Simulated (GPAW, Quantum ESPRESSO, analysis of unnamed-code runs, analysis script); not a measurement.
# Where V_O puts its levels in SnO2 (P4_2/mnm) (Quantum ESPRESSO)

At which Fermi levels does V_O in SnO2 (P4_2/mnm) change its charge? Model: a cell of 36 host atoms with 1 O taken out.

Main program and level: Quantum ESPRESSO 7.5; Quantum ESPRESSO plane-wave DFT, PBEsol, GBRV 1.5 PBEsol potentials.

**1. The starting structure**

The cell holds 35 atoms: 12 Sn and 23 O. Cell: a = 6.749 Å, b = 6.749 Å, c = 9.642 Å, α = 90.0°, β = 90.0°, γ = 90.0°. It derives from SnO2 (space group P4_2/mnm). Nearest the centre at fractional (0.500, 0.694, 0.500): Sn14 at 2.07 Å, Sn27 at 2.07 Å, Sn16 at 2.07 Å, O18 at 2.61 Å, O32 at 2.93 Å, O23 at 2.93 Å, O20 at 2.93 Å, O35 at 2.93 Å.

As a file:

```
CELL_PARAMETERS angstrom
4.77255 4.77255 0.00000
-4.77255 4.77255 0.00000
0.00000 0.00000 9.64163
ATOMIC_POSITIONS crystal
Sn 0.00000 0.50000 0.16667
Sn 0.50000 0.00000 0.16667
Sn 0.00000 0.00000 0.00000
Sn 0.50000 0.50000 0.00000
O 0.00000 0.80630 0.16667
O 0.50000 0.30630 0.16667
O 0.00000 0.19370 0.16667
O 0.50000 0.69370 0.16667
O 0.30630 0.00000 0.00000
O 0.80630 0.50000 0.00000
O 0.19370 0.50000 0.00000
O 0.69370 0.00000 0.00000
Sn 0.00000 0.50000 0.50000
Sn 0.50000 0.00000 0.50000
Sn 0.00000 0.00000 0.33333
Sn 0.50000 0.50000 0.33333
O 0.00000 0.80630 0.50000
O 0.50000 0.30630 0.50000
O 0.00000 0.19370 0.50000
O 0.30630 0.00000 0.33333
O 0.80630 0.50000 0.33333
O 0.19370 0.50000 0.33333
O 0.69370 0.00000 0.33333
Sn 0.00000 0.50000 0.83333
Sn 0.50000 0.00000 0.83333
Sn 0.00000 0.00000 0.66667
Sn 0.50000 0.50000 0.66667
O 0.00000 0.80630 0.83333
O 0.50000 0.30630 0.83333
O 0.00000 0.19370 0.83333
O 0.50000 0.69370 0.83333
O 0.30630 0.00000 0.66667
O 0.80630 0.50000 0.66667
O 0.19370 0.50000 0.66667
O 0.69370 0.00000 0.66667
```

Screening for the image-charge correction: ε∞ = (4.58, 4.58, 4.84) along x, y and z, ε0 = (13.34, 13.34, 10.15) along x, y and z, from a response run on this crystal (DFPT, PBEsol, ph.x of Quantum ESPRESSO) at that run's own cell.

The cell's shortest repeat is 6.7 Å.

**2. Quantum ESPRESSO: the charge states**

Each charge needs its own total energy at its own relaxed structure. The first state starts from small random displacements of the atoms near the defect, and the others from the structure of a charge already relaxed. A uniform background keeps charged cells neutral.

Method: Quantum ESPRESSO plane-wave DFT, PBEsol, GBRV 1.5 PBEsol potentials. One state in full; the table below says how the others differ.

pw.in

```
&CONTROL
  calculation = 'relax'
  prefix = 'pwscf'
  outdir = './tmp'
  pseudo_dir = './pseudo'
  tprnfor = .true.
  disk_io = 'low'
  nstep = 70
  forc_conv_thr = 0.00097
  etot_conv_thr = 0.0001
/
&SYSTEM
  ibrav = 0
  nat = 35
  ntyp = 2
  ecutwfc = 40
  ecutrho = 324
  nbnd = 156
  occupations = 'fixed'
  tot_charge = 2
  nosym = .true.
/
&ELECTRONS
  conv_thr = 4d-08
  electron_maxstep = 100
  mixing_beta = 0.5
/
&IONS
  ion_dynamics = 'bfgs'
/
ATOMIC_SPECIES
Sn   118.7100 sn_pbesol_v1.4.uspp.F.UPF
O     15.9990 o_pbesol_v1.2.uspp.F.UPF
CELL_PARAMETERS angstrom
   4.7725549176    4.7725549176    0.0000000000
  -4.7725549176    4.7725549176    0.0000000000
   0.0000000000    0.0000000000    9.6416253861
ATOMIC_POSITIONS crystal
Sn     0.0000000001    0.5000000000    0.1666666667
Sn     0.5000000000    0.0000000000    0.1666666667
[... 11 atom lines left out ...]
Sn     0.4959531700   -0.0061481744    0.5005866744
[... 1 atom line left out ...]
Sn     0.4926193101    0.4995833895    0.3329968099
[... 1 atom line left out ...]
O      0.4930575427    0.3084415026    0.5010152567
[... 1 atom line left out ...]
O      0.3115984179    0.0031371469    0.3304484128
O      0.8057175432    0.4983700113    0.3282911370
O      0.1940391650    0.4990316465    0.3281975261
O      0.6863410750    0.0005239908    0.3328493330
[... 3 atom lines left out ...]
Sn     0.5041768217    0.4938817832    0.6666868356
[... 4 atom lines left out ...]
O      0.2999888698    0.0023153385    0.6688429350
O      0.8068525178    0.5073741050    0.6669786162
O      0.1993388188    0.4991993551    0.6699813690
O      0.6889617401   -0.0053636630    0.6680089569
K_POINTS crystal
1
0.25 0.25 0.25 1.0
```

pp_potential.in

```
&INPUTPP
  prefix = 'pwscf'
  outdir = './tmp'
  filplot = 'potential.dat'
  plot_num = 11
/
&PLOT
  nfile = 1
  filepp(1) = 'potential.dat'
  iflag = 3
  output_format = 6
  fileout = 'potential.cube'
/
```

Launch:

```
> OMP_NUM_THREADS=1 mpirun -n 8 pw.x -in pw.in > pw.out
> OMP_NUM_THREADS=1 mpirun -n 8 pp.x -in pp_potential.in > pp_potential.out
```

What it wrote:

```text
[shortened: banners, details of potentials and solvers, and blank lines are left out]
     one sub-group per band group will be used
     scalapack distributed-memory algorithm (size of sub-group:  2*  2 procs)
     bravais-lattice index     =            0
     lattice parameter (alat)  =      12.7545  a.u.
     unit-cell volume          =    2964.0035 (a.u.)^3
     number of atoms/cell      =           35
     number of atomic types    =            2
     number of electrons       =       304.00
     number of Kohn-Sham states=          156
     kinetic-energy cutoff     =      40.0000  Ry
     charge density cutoff     =     324.0000  Ry
     scf convergence threshold =      4.0E-08
     mixing beta               =       0.5000
     number of iterations used =            8  plain     mixing
     energy convergence thresh.=      1.0E-04
     force convergence thresh. =      9.7E-04
     Exchange-correlation= SLA  PW   PSX  PSC
                           (   1   4  10   8   0   0   0)
     nstep                     =           70
     crystal axes: (cart. coord. in units of alat)
               a(1) = (   0.707107   0.707107   0.000000 )
               a(2) = (  -0.707107   0.707107   0.000000 )
               a(3) = (   0.000000   0.000000   1.428513 )
     PseudoPot. # 1 for Sn read from file:
     sn_pbesol_v1.4.uspp.F.UPF
     Pseudo is Ultrasoft + core correction, Zval = 14.0
[...]
PseudoPot. # 2 for O  read from file:
     o_pbesol_v1.2.uspp.F.UPF
     Pseudo is Ultrasoft + core correction, Zval =  6.0
[...]
atomic species   valence    mass     pseudopotential
     Sn               14.00   118.71000     Sn( 1.00)
[...]
Total force =     0.003371     Total SCF correction =     0.000036
[...]
number of scf cycles    =  19
     number of bfgs steps    =  18
     energy             old  =   -2650.5522434312 Ry
     energy             new  =   -2650.5522677348 Ry
     CASE: energy            _new < energy            _old
     new trust radius        =       0.0040411021 bohr
[...]
ATOMIC_POSITIONS (crystal)
Sn              -0.0007216949        0.5031951714        0.1655426158
[...]
Self-consistent Calculation
     iteration #  1     ecut=    40.00 Ry     beta= 0.50
     total energy              =   -2650.55228155 Ry
     estimated scf accuracy    <       0.00001588 Ry
     iteration #  2     ecut=    40.00 Ry     beta= 0.50
[...]
total energy              =   -2650.55228459 Ry
     estimated scf accuracy    <          4.4E-10 Ry
     iteration #  8     ecut=    40.00 Ry     beta= 0.50
[...]
k = 0.0000 0.3536 0.1750 ( 12665 PWs)   bands (ev):
   -12.5776 -12.2631 -12.1858 -12.0979 -12.0789 -12.0206 -11.7858 -11.7235
[...]
highest occupied, lowest unoccupied level (ev):     8.6441   10.7336
!    total energy              =   -2650.55228459 Ry
     estimated scf accuracy    <          1.3E-10 Ry
[...]
convergence has been achieved in   8 iterations
     Forces acting on atoms (cartesian axes, Ry/au):
     atom    1 type  1   force =    -0.00024844    0.00005979    0.00005824
[...]
Total force =     0.002909     Total SCF correction =     0.000052
[...]
bfgs converged in  20 scf cycles and  19 bfgs steps
[...]
End of BFGS Geometry Optimization
     Final energy             =   -2650.5522845931 Ry
[...]
ATOMIC_POSITIONS (crystal)
Sn              -0.0007216949        0.5031951714        0.1655426158
[...]
JOB DONE.
```

It took 5.8 min on 8 MPI ranks of Arm Neoverse V2, shared host; peak memory 1.7 GiB.

The runs, on 8 MPI ranks of Arm Neoverse V2, shared host:

```csv
charge,moment held (μB),k-points,occupations,outcome,force calls,largest force component (eV/Å),time
+2,no spin,"one point at (¼, ¼, ¼)",fixed,converged,20,0.025,5.8 min
0,no spin,"one point at (¼, ¼, ¼)",fixed,converged,17,0.021,5.1 min
+1,1,"one point at (¼, ¼, ¼)",fixed,converged,11,0.023,5.8 min
```

**3. Corrections and levels**

A charged cell interacts with its periodic copies and the background. The energy of a point charge, screened by the host's static dielectric constant, removes the leading part. The potential at far atoms (Gaussian weight of 0.7 Å), less the host's and less the model's, gives a shift, which enters times the charge.

The host is the defect-free supercell at the same k-points; band edges come from the unit cell, dense mesh. Chemical potentials: O (O2 molecule) and Sn (alpha-Sn (diamond)), in the same program.

Quantum ESPRESSO, by state, in eV:

```csv
charge,moment (μB),"energy over the host, electrons at the valence top",point-charge term,shift at far sites,its spread,correction
+2,0,438.071,0.801,-0.212,0.304,0.377
0,0,440.569,0.000,-0.137,0.045,0.000
+1,1,439.443,0.200,-0.179,0.147,0.021
```

Potentials at atomic sites for charge +2, some of the atoms:

```csv
atom,"distance from the model charge, at the starting site (Å)",potential less the host's (eV),point-charge model (eV)
Sn27,2.263,-0.692,-0.214
Sn14,2.336,-0.606,-0.372
O23,2.834,-0.183,-0.102
O33,2.850,-0.101,-0.096
O20,2.875,-0.192,-0.095
O34,2.879,-0.103,-0.090
O31,3.224,-0.706,0.153
O17,3.437,-0.067,-0.187
Sn25,3.791,-0.073,0.196
O29,4.237,-0.806,0.217
Sn15,4.262,0.083,0.035
O28,4.700,0.104,0.220
O19,4.733,-0.009,-0.037
Sn1,4.838,0.095,0.229
O12,5.373,0.071,0.314
O10,5.396,0.045,0.315
O30,5.707,0.206,0.247
Sn3,6.239,0.246,0.326
```

Levels between the charges obtained, the lowest state of each, in eV from the valence top:

```csv
level,corrected,uncorrected
(+2/+1),1.018,1.373
(+1/0),1.104,1.126
```

Limit set by the element alone; other compounds of these elements are not counted. Chemical potentials from the elements' reference states: O 0.00 eV, Sn -5.26 eV. Formation energy by charge state (O-rich; gap 0.90 eV):

```csv
charge,at valence top (eV),at conduction bottom (eV),correction included (eV)
+2,2.00,3.81,0.38
+1,3.02,3.92,0.02
0,4.12,4.12,0.00
```

```tsv
Fermi level (eV)	lowest formation energy (eV)
0.00	2.00
0.08	2.16
0.16	2.33
0.25	2.49
0.33	2.65
0.41	2.82
0.49	2.99
0.58	3.15
0.66	3.31
0.74	3.48
0.82	3.64
0.90	3.81
```

Limit set by the element alone; other compounds of these elements are not counted. Chemical potentials from the elements' reference states: Sn 0.00 eV, O -2.63 eV. Formation energies (Sn-rich), with the Fermi level at the valence top and at the conduction bottom (gap 0.90 eV):

```csv
charge,at valence top (eV),at conduction bottom (eV),correction included (eV)
+2,-0.63,1.17,0.38
+1,0.38,1.29,0.02
0,1.49,1.49,0.00
```

(Fermi level (eV), lowest formation energy (eV)): (0.00, -0.63), (0.08, -0.47), (0.16, -0.31), (0.25, -0.14), (0.33, 0.02), (0.41, 0.19), (0.49, 0.35), (0.58, 0.52), (0.66, 0.68), (0.74, 0.85), (0.82, 1.01), (0.90, 1.17)

**4. What came out**

| Property | Result |
| --- | --- |
| gap of the host | 0.90 eV |
| formation energy at charge plus 2, Fermi level at the valence top, the exchanged atoms from their elements | 2.00 eV |

With Quantum ESPRESSO, V_O has no stable level inside the gap between charges 0 and +2 (the lowest state changes at (+2/+1) 1.02 and (+1/0) 1.10 eV), in a gap of 0.90 eV. The largest correction, 0.377 eV at charge +2, is 0.801 eV from the point charge and -0.425 eV from the shift. Of the steps between neighbouring charges, (+2/+1) (1.02 eV) and (+1/0) (1.10 eV) lie outside the gap. Where such a step puts a carrier into a host band, it costs more at these k-points than at the band edge (no band-filling term is applied), and its value means little; where the carrier stays bound, the too small gap or a large relaxation puts the step outside. At charge 0 the highest filled level, taken at these k-points, reaches the height of the host's conduction bottom or passes it, so a bound state there is at best a resonance with the band. The potential shift scatters over the far sites; times the charge that is up to 0.61 eV, a measure of how far the corrections hold. Under Sn-rich conditions the lowest formation energy of the charges run is negative for Fermi levels from 0.00 to 0.32 eV. The elemental reference is the O2 molecule, taken at 0 K, with no correction of the binding and no zero-point energy. Keep in mind: one k-point off the zone centre stands for the whole zone; periodic copies of the defect are only 6.7 Å apart; the host was not tested for a distortion of lower energy; PBEsol makes the gap too small and tends to spread out bound carriers; spin–orbit coupling, which can matter with heavy atoms, is left out.

[Logs are printed without paths, hosts, clocks, repeated set-up lines and the standing remarks that a program may print on its own settings, such as how far it seeks lower states.]

[Hosts, paths, dates, database ids (printed as entryN), source tags and the programs' standing remarks are cut or masked in the printed files.]

[Where a table of states has a column of steps, it counts the stored structures, which are thinned; the runs took as many ionic steps or more.]

[For some hosts the program warned that the k-mesh of the response run may be too coarse for force constants and the static dielectric constant; such warnings are not shown here.]
